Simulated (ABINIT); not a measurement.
# KBr (Pm-3m): G0W0 in ABINIT against the plane-wave cutoff, part 2 of 2

How does the gap of KBr (Pm-3m) converge in the plane-wave cutoff?

ABINIT 10.8.3; LDA and many-body steps on it, plane waves. Known limits of the many-body steps: not at the basis limit; no spin-orbit coupling; coarse k mesh.

So far. Step 5 (Empty states on the mesh, 2×2×2 mesh, 39 bands): On this mesh the gap is 3.473 eV. Step 6 (Screening, 2×2×2 mesh, 35 bands, screening to 106.1 eV): Local fields lower ε∞ by 15 %. On a Γ-centred mesh this coarse the value itself is usually too large, while a short band sum pulls it down.

## Step 8: Screening, 2×2×2 mesh, 35 bands, screening to 106.1 eV

This step: RPA screening on LDA, plane waves, norm-conserving pseudopotentials.

Contents of run.abi:

```
acell 3*1.0 Angstrom
rprim 
  4.043499000000 0.000000000000 0.000000000000
  0.000000000000 4.043499000000 0.000000000000
  0.000000000000 0.000000000000 4.043499000000
ntypat 2
znucl 19 35
natom 2
typat 1 2
xred 
  0.000000000000 0.000000000000 0.000000000000
  0.500000000000 0.500000000000 0.500000000000
pp_dirpath "pseudos"
pseudos "K.upf, Br.upf"
ecut 26
ngkpt 2 2 2
nshiftk 1
shiftk 0 0 0
kptopt 1
chksymbreak 0
istwfk *1
occopt 1
irdwfk 1
optdriver 3
nband 35
ecuteps 3.9
inclvkb 2
awtr 1
symchi 1
indata_prefix "in"
outdata_prefix "out"
tmpdata_prefix "tmp"
```

On the command line:

```sh
$ OMP_NUM_THREADS=1 mpirun -n 4 abinit run.abi > log
```

Numbers of over 12 decimals in the logs are rounded to 6 here.

What it wrote:

```text
.Version 10.8.3 of ABINIT. v10.8.2 released Aug 2026.

 Symmetries : space group Pm -3 m (#221); Bravais cP (primitive cubic)
[... echo of the input left out ...]
== DATASET  1 ==================================================================
-   mpi_nproc: 4, omp_nthreads: 1 (-1 if OMP is not activated)

--- !DatasetInfo
iteration_state: {dtset: 1, }
dimensions: {natom: 2, nkpt: 4, mband: 35, nsppol: 1, nspinor: 1, nspden: 1, mpw: 2872, }
cutoff_energies: {ecut:  26.0, pawecutdg:  -1.0, }
electrons: {nelect:   1.60000000E+01, charge:   0.00000000E+00, occopt:   1.00000000E+00, tsmear:   1.00000000E-02, }

 SCREENING: Calculation of the susceptibility and dielectric matrices

 Based on a program developped by R.W. Godby, V. Olevano, G. Onida, and L. Reining.
 Incorporated in ABINIT by V. Olevano, G.-M. Rignanese, and M. Torrent.
.Using double precision arithmetic ; gwpc =  8

[... cell and pseudopotentials left out ...]
--------------------------------------------------------------------------------

 ==== K-mesh for the wavefunctions ====
 Number of points in the irreducible wedge :     4
[... list of points left out ...]
 Together with 48 symmetry operations and time-reversal symmetry
 yields     8 points in the full Brillouin Zone.

 ==== Q-mesh for the screening function ====
 Number of points in the irreducible wedge :     4
[... list of points left out ...]
 Together with 48 symmetry operations and time-reversal symmetry
 yields     8 points in the full Brillouin Zone.

 setmesh: FFT mesh size selected  =    25x   25x   25
          total number of points  =        15625

 vcoul_init : cutoff-mode = AUXILIARY_FUNCTION
 q-points for optical limit:   1
     1)      0.000010    0.000020    0.000030

- screening: taking advantage of time-reversal symmetry
- Maximum band index for partially occupied states nbvw = 8
- Remaining bands to be divided among processors   nbcw = 27
- Number of bands treated by each node ~6

 Number of electrons calculated from density =   16.0000; Expected =   16.0000
 average of density, n =  0.035863
 r_s =    1.8811
 omega_plasma =   18.2676 [eV]

 calculating chi0 at frequencies [eV] :
  1    0.000000E+00    0.000000E+00
  2    0.000000E+00    1.826759E+01

--------------------------------------------------------------------------------
  q-point number  1        q = ( 0.000000, 0.000000, 0.000000) [r.l.u.]
--------------------------------------------------------------------------------
[... chi0 elements left out ...]
 For q-point:  0.000010 0.000020 0.000030
  dielectric constant =   3.7552
  dielectric constant without local fields =   4.4103

  Average fulfillment of the sum rule on Im[epsilon] for q-point    1 :     47.43  [%]
[... wings left out ...]
  q-point number  2        q = ( 0.500000, 0.000000, 0.000000) [r.l.u.]
--------------------------------------------------------------------------------
[... chi0 elements left out ...]
  Average fulfillment of the sum rule on Im[epsilon] for q-point    2 :     62.83  [%]

 [... 2 further q-points ...]
```

The job ended after 2.2 s (4 MPI ranks of Arm Neoverse V2, shared host; peak memory 0.1 GiB; 8.6 s of CPU time).

This step gave:

```yaml
eps_infinity_with_local_fields_on_this_mesh_along_the_program_s_q_direction: 3.755
the_same_without_local_fields: 4.410
plasma_frequency: 18.27 eV
plane_waves_in_the_screening_matrix: 171
```

## Step 9: 26 Ha

The self-energy is evaluated for the states that the input lists, and the levels follow from it, in one-shot runs by the linearised quasiparticle equation.

This step: G0W0 on LDA, plane waves, norm-conserving pseudopotentials.

run.abi, as its differences from that of step 8:

```diff
@@ -23,8 +23,17 @@
 irdwfk 1
-optdriver 3
+optdriver 4
 nband 35
+gwcalctyp 0
+ecutsigx 26
+symsigma 1
+nkptgw 2
+kptgw 
+  0.5000000000 0.5000000000 0.0000000000
+  0.0000000000 0.0000000000 0.0000000000
+bdgw 
+  6 10
+  6 11
 ecuteps 3.9
-inclvkb 2
-awtr 1
-symchi 1
+irdscr 1
+ppmodel 1
 indata_prefix "in"
```

What it wrote:

```text
.Version 10.8.3 of ABINIT. v10.8.2 released Aug 2026.

 Symmetries : space group Pm -3 m (#221); Bravais cP (primitive cubic)
[... echo of the input left out ...]
== DATASET  1 ==================================================================
-   mpi_nproc: 4, omp_nthreads: 1 (-1 if OMP is not activated)

--- !DatasetInfo
iteration_state: {dtset: 1, }
dimensions: {natom: 2, nkpt: 4, mband: 35, nsppol: 1, nspinor: 1, nspden: 1, mpw: 2872, }
cutoff_energies: {ecut:  26.0, pawecutdg:  -1.0, }
electrons: {nelect:   1.60000000E+01, charge:   0.00000000E+00, occopt:   1.00000000E+00, tsmear:   1.00000000E-02, }

 SIGMA: Calculation of the GW corrections

 Based on a program developped by R.W. Godby, V. Olevano, G. Onida, and L. Reining.
 Incorporated in ABINIT by V. Olevano, G.-M. Rignanese, and M. Torrent.
.Using double precision arithmetic ; gwpc =  8

[... cell and pseudopotentials left out ...]
--------------------------------------------------------------------------------

 ==== K-mesh for the wavefunctions ====
 Number of points in the irreducible wedge :     4
[... list of points left out ...]
 Together with 48 symmetry operations and time-reversal symmetry
 yields     8 points in the full Brillouin Zone.

 ==== Q-mesh for screening function ====
 Number of points in the irreducible wedge :     4
[... list of points left out ...]
 Together with 48 symmetry operations and time-reversal symmetry
 yields     8 points in the full Brillouin Zone.

 vcoul_init : cutoff-mode = AUXILIARY_FUNCTION
 q-points for optical limit:   1
     1)      0.000010    0.000020    0.000030
 setmesh: FFT mesh size selected  =    36x   36x   36
          total number of points  =        46656

 Number of electrons calculated from density =   16.0000; Expected =   16.0000
[...]
number of omega for Sigma on real axis              0
 max omega for Sigma on real axis  [eV]           0.00
 zcut for avoiding poles [eV]                     0.10

 EPSILON^-1 parameters (SCR file):
 dimension of the eps^-1 matrix on file            171
 dimension of the eps^-1 matrix used               171
 number of plane-waves for wavefunctions          2801
 number of bands                                    35
 number of q-points in IBZ                           4
 number of frequencies                               2
 number of real frequencies                          1
 number of imag frequencies                          1

 matrix elements of self-energy operator (all in [eV])

 Perturbative Calculation

--- !SelfEnergy_ee
iteration_state: {dtset: 1, }
kpoint     : [   0.500,    0.500,    0.000, ]
spin       : 1
KS_gap     :    4.914
QP_gap     :    7.278
Delta_QP_KS:    2.364
data: !SigmaeeData |
     Band     E0 <VxcDFT>   SigX SigC(E0)      Z dSigC/dE  Sig(E)    E-E0       E
        6  -0.485 -11.786 -15.596   2.556   0.825  -0.213 -12.820  -1.034  -1.519
        7  -0.485 -11.786 -15.596   2.556   0.825  -0.213 -12.820  -1.034  -1.519
        8   0.935 -12.877 -16.623   2.714   0.811  -0.233 -13.714  -0.837   0.098
[...]
--- !SelfEnergy_ee
iteration_state: {dtset: 1, }
kpoint     : [   0.000,    0.000,    0.000, ]
spin       : 1
KS_gap     :    3.742
QP_gap     :    6.005
Delta_QP_KS:    2.262
data: !SigmaeeData |
     Band     E0 <VxcDFT>   SigX SigC(E0)      Z dSigC/dE  Sig(E)    E-E0       E
[...]
10   6.532  -8.316  -3.356  -2.841   0.848  -0.179  -6.518   1.798   8.330
       11   6.532  -8.316  -3.356  -2.841   0.848  -0.179  -6.518   1.798   8.330

== END DATASET(S) ==============================================================
================================================================================

 -outvars: echo values of variables after computation  --------
           etotal      0.0000000000E+00
            nband          35
             nkpt           4
          spgroup         221
 [... the other variables as echoed above ...]

 Calculation completed.
```

It took 2.6 s on 4 MPI ranks; peak memory 0.11 GiB.

This step gave:

| Property | Result |
| --- | --- |
| G0W0 gap on the points computed | 5.701 eV |
| starting gap on the mesh | 3.474 eV |
| k of the valence top | 0.5, 0.5, 0 |
| k of the conduction bottom | 0, 0, 0 |
| Z at the valence top | 0.811 |
| Z at the conduction bottom | 0.848 |
| least direct G0W0 gap on the computed points | 6.005 eV |

The gap on the mesh goes from 3.47 eV to 5.70 eV, a correction of +2.23 eV.

## Step 10: Screening, 2×2×2 mesh, 35 bands, screening to 106.1 eV

This step: RPA screening on LDA, plane waves, norm-conserving pseudopotentials.

run.abi, as its differences from that of step 9:

```diff
@@ -14,3 +14,3 @@
 pseudos "K.upf, Br.upf"
-ecut 26
+ecut 32
 ngkpt 2 2 2
@@ -23,17 +23,8 @@
 irdwfk 1
-optdriver 4
+optdriver 3
 nband 35
-gwcalctyp 0
-ecutsigx 26
-symsigma 1
-nkptgw 2
-kptgw 
-  0.5000000000 0.5000000000 0.0000000000
-  0.0000000000 0.0000000000 0.0000000000
-bdgw 
-  6 10
-  6 11
 ecuteps 3.9
-irdscr 1
-ppmodel 1
+inclvkb 2
+awtr 1
+symchi 1
 indata_prefix "in"
```

What it wrote:

```text
.Version 10.8.3 of ABINIT. v10.8.2 released Aug 2026.

 Symmetries : space group Pm -3 m (#221); Bravais cP (primitive cubic)
[... echo of the input left out ...]
== DATASET  1 ==================================================================
-   mpi_nproc: 4, omp_nthreads: 1 (-1 if OMP is not activated)

--- !DatasetInfo
iteration_state: {dtset: 1, }
dimensions: {natom: 2, nkpt: 4, mband: 35, nsppol: 1, nspinor: 1, nspden: 1, mpw: 3900, }
cutoff_energies: {ecut:  32.0, pawecutdg:  -1.0, }
[...]
--------------------------------------------------------------------------------
[... chi0 elements left out ...]
 For q-point:  0.000010 0.000020 0.000030
  dielectric constant =   3.7564
  dielectric constant without local fields =   4.4117

  Average fulfillment of the sum rule on Im[epsilon] for q-point    1 :     47.39  [%]
[... wings left out ...]
  q-point number  2        q = ( 0.500000, 0.000000, 0.000000) [r.l.u.]
--------------------------------------------------------------------------------
[... chi0 elements left out ...]
  Average fulfillment of the sum rule on Im[epsilon] for q-point    2 :     62.77  [%]

 [... 2 further q-points ...]
```

Wall time 2.5 s (4 MPI ranks); peak memory 0.11 GiB; 9.4 s of CPU time.

Numbers from this step:

```yaml
eps_infinity_with_local_fields_on_this_mesh_along_the_program_s_q_direction: 3.756
the_same_without_local_fields: 4.412
plasma_frequency: 18.27 eV
plane_waves_in_the_screening_matrix: 171
```

## Step 11: 32 Ha

This step: G0W0 on LDA, plane waves, norm-conserving pseudopotentials.

run.abi, as its differences from that of step 10:

```diff
@@ -23,8 +23,17 @@
 irdwfk 1
-optdriver 3
+optdriver 4
 nband 35
+gwcalctyp 0
+ecutsigx 32
+symsigma 1
+nkptgw 2
+kptgw 
+  0.5000000000 0.5000000000 0.0000000000
+  0.0000000000 0.0000000000 0.0000000000
+bdgw 
+  6 10
+  6 11
 ecuteps 3.9
-inclvkb 2
-awtr 1
-symchi 1
+irdscr 1
+ppmodel 1
 indata_prefix "in"
```

What it wrote:

```text
.Version 10.8.3 of ABINIT. v10.8.2 released Aug 2026.

 Symmetries : space group Pm -3 m (#221); Bravais cP (primitive cubic)
[... echo of the input left out ...]
== DATASET  1 ==================================================================
-   mpi_nproc: 4, omp_nthreads: 1 (-1 if OMP is not activated)

--- !DatasetInfo
iteration_state: {dtset: 1, }
dimensions: {natom: 2, nkpt: 4, mband: 35, nsppol: 1, nspinor: 1, nspden: 1, mpw: 3900, }
cutoff_energies: {ecut:  32.0, pawecutdg:  -1.0, }
[...]
Band     E0 <VxcDFT>   SigX SigC(E0)      Z dSigC/dE  Sig(E)    E-E0       E
[...]
10   6.528  -8.328  -3.363  -2.842   0.848  -0.179  -6.527   1.802   8.329
       11   6.528  -8.328  -3.363  -2.842   0.848  -0.179  -6.527   1.802   8.329

== END DATASET(S) ==============================================================
================================================================================

 -outvars: echo values of variables after computation  --------
           etotal      0.0000000000E+00
            nband          35
             nkpt           4
          spgroup         221
 [... the other variables as echoed above ...]

 Calculation completed.
```

The job ended after 2.7 s (4 MPI ranks; peak memory 0.13 GiB).

Numbers from this step:

```
G0W0 gap on the points computed              : 5.699 eV
starting gap on the mesh                     : 3.473 eV
k of the valence top                         : 0.5, 0.5, 0
k of the conduction bottom                   : 0, 0, 0
least direct G0W0 gap on the computed points : 6.003 eV
```

Against the run before, the gap moves by −0.002 eV.

## Step 12: Screening, 2×2×2 mesh, 35 bands, screening to 106.1 eV

This step: RPA screening on LDA, plane waves, norm-conserving pseudopotentials.

run.abi, as its differences from that of step 11:

```diff
@@ -14,3 +14,3 @@
 pseudos "K.upf, Br.upf"
-ecut 32
+ecut 40
 ngkpt 2 2 2
@@ -23,17 +23,8 @@
 irdwfk 1
-optdriver 4
+optdriver 3
 nband 35
-gwcalctyp 0
-ecutsigx 32
-symsigma 1
-nkptgw 2
-kptgw 
-  0.5000000000 0.5000000000 0.0000000000
-  0.0000000000 0.0000000000 0.0000000000
-bdgw 
-  6 10
-  6 11
 ecuteps 3.9
-irdscr 1
-ppmodel 1
+inclvkb 2
+awtr 1
+symchi 1
 indata_prefix "in"
```

What it wrote:

```text
.Version 10.8.3 of ABINIT. v10.8.2 released Aug 2026.

 Symmetries : space group Pm -3 m (#221); Bravais cP (primitive cubic)
[... echo of the input left out ...]
== DATASET  1 ==================================================================
-   mpi_nproc: 4, omp_nthreads: 1 (-1 if OMP is not activated)

--- !DatasetInfo
iteration_state: {dtset: 1, }
dimensions: {natom: 2, nkpt: 4, mband: 35, nsppol: 1, nspinor: 1, nspden: 1, mpw: 5449, }
cutoff_energies: {ecut:  40.0, pawecutdg:  -1.0, }
[...]
--------------------------------------------------------------------------------
[... chi0 elements left out ...]
 For q-point:  0.000010 0.000020 0.000030
  dielectric constant =   3.7564
  dielectric constant without local fields =   4.4117

  Average fulfillment of the sum rule on Im[epsilon] for q-point    1 :     47.39  [%]
[... wings left out ...]
  q-point number  2        q = ( 0.500000, 0.000000, 0.000000) [r.l.u.]
--------------------------------------------------------------------------------
[... chi0 elements left out ...]
  Average fulfillment of the sum rule on Im[epsilon] for q-point    2 :     62.77  [%]

 [... 2 further q-points ...]
```

Elapsed: 2.8 s, on 4 MPI ranks; peak memory 0.12 GiB; 11 s of CPU time.

Numbers from this step:

```yaml
eps_infinity_with_local_fields_on_this_mesh_along_the_program_s_q_direction: 3.756
the_same_without_local_fields: 4.412
plasma_frequency: 18.27 eV
plane_waves_in_the_screening_matrix: 171
```

## Step 13: 40 Ha

This step: G0W0 on LDA, plane waves, norm-conserving pseudopotentials.

run.abi, as its differences from that of step 12:

```diff
@@ -23,8 +23,17 @@
 irdwfk 1
-optdriver 3
+optdriver 4
 nband 35
+gwcalctyp 0
+ecutsigx 40
+symsigma 1
+nkptgw 2
+kptgw 
+  0.5000000000 0.5000000000 0.0000000000
+  0.0000000000 0.0000000000 0.0000000000
+bdgw 
+  6 10
+  6 11
 ecuteps 3.9
-inclvkb 2
-awtr 1
-symchi 1
+irdscr 1
+ppmodel 1
 indata_prefix "in"
```

What it wrote:

```text
.Version 10.8.3 of ABINIT. v10.8.2 released Aug 2026.

 Symmetries : space group Pm -3 m (#221); Bravais cP (primitive cubic)
[... echo of the input left out ...]
== DATASET  1 ==================================================================
-   mpi_nproc: 4, omp_nthreads: 1 (-1 if OMP is not activated)

--- !DatasetInfo
iteration_state: {dtset: 1, }
dimensions: {natom: 2, nkpt: 4, mband: 35, nsppol: 1, nspinor: 1, nspden: 1, mpw: 5449, }
cutoff_energies: {ecut:  40.0, pawecutdg:  -1.0, }
[...]
Band     E0 <VxcDFT>   SigX SigC(E0)      Z dSigC/dE  Sig(E)    E-E0       E
[...]
10   6.527  -8.328  -3.363  -2.842   0.848  -0.179  -6.527   1.802   8.329
       11   6.527  -8.328  -3.363  -2.842   0.848  -0.179  -6.527   1.802   8.329

== END DATASET(S) ==============================================================
================================================================================

 -outvars: echo values of variables after computation  --------
           etotal      0.0000000000E+00
            nband          35
             nkpt           4
          spgroup         221
 [... the other variables as echoed above ...]

 Calculation completed.
```

It took 3 s on 4 MPI ranks; peak memory 0.33 GiB.

This step gave:

| Property | Result |
| --- | --- |
| G0W0 gap on the points computed | 5.699 eV |
| starting gap on the mesh | 3.473 eV |
| k of the valence top | 0.5, 0.5, 0 |
| k of the conduction bottom | 0, 0, 0 |
| least direct G0W0 gap on the computed points | 6.003 eV |

Against the run before, the gap moves by +0.000 eV.

## Step 14: Side by side

Times are wall times on 4 MPI ranks of Arm Neoverse V2, shared host, good to a factor of about two. A run's time includes the screening step that it read.

```
  run   mesh  bands  screening cutoff (eV)  DFT gap (eV)  gap on the mesh (eV)  direct (eV)  ε∞ used   time
19 Ha  2×2×2     35                  106.1         3.488                 5.732        6.036     3.74  4.7 s
26 Ha  2×2×2     35                  106.1         3.474                 5.701        6.005     3.76  4.8 s
32 Ha  2×2×2     35                  106.1         3.473                 5.699        6.003     3.76  5.2 s
40 Ha  2×2×2     35                  106.1         3.473                 5.699        6.003     3.76  5.8 s
```

## Step 15: What came out

* 19 Ha: 5.732 eV
* 26 Ha: 5.701 eV
* 32 Ha: 5.699 eV
* 40 Ha: 5.699 eV
* known limits: not at the basis limit; no spin-orbit coupling; coarse k mesh

What this shows: The setting moved: plane-wave cutoff. From 19 Ha to 40 Ha the gap moves by −0.03 eV. It holds to 0.03 eV from 26 Ha on. Bands and screening cutoff are coupled, so a series along one setting does not show full convergence. Bands and cutoff are finite, so the gap is not at the basis limit. The miss can reach some tenths of an eV and take either sign; the mesh is an error of its own. In the G0W0 runs levels were corrected at 2 k points alone, so a gap called «on the mesh» is the least over those, and an edge elsewhere would be missed. The 2×2×2 mesh is coarse for this cell, which bears on the long-range parts of exchange and screening. The many-body steps are scalar-relativistic: spin-orbit coupling is not in them.

[Paths, hosts, dates, memory and timing lines, banners, echoed tables and standing remarks are left out of the program output.]

[Logs are printed without paths, hosts, clocks, repeated set-up lines and the standing remarks that a program may print on its own settings, such as how far it seeks lower states.]

[Runs of the session that timed out or met a known fault of the program may be left out.]

[Hosts, paths, dates, database ids (printed as entryN), source tags and the programs' standing remarks are cut or masked in the printed files.]

[G0W0 gaps are taken among the corrected bands and points alone; a level outside them can change the order at an edge.]

[Where the unnamed code stands beside ABINIT at settings called matched, ABINIT's density can come from a denser mesh and the files from another edition; pairs whose starting gaps differed by over 0.03 eV were left out, so agreement reads better than it is.]
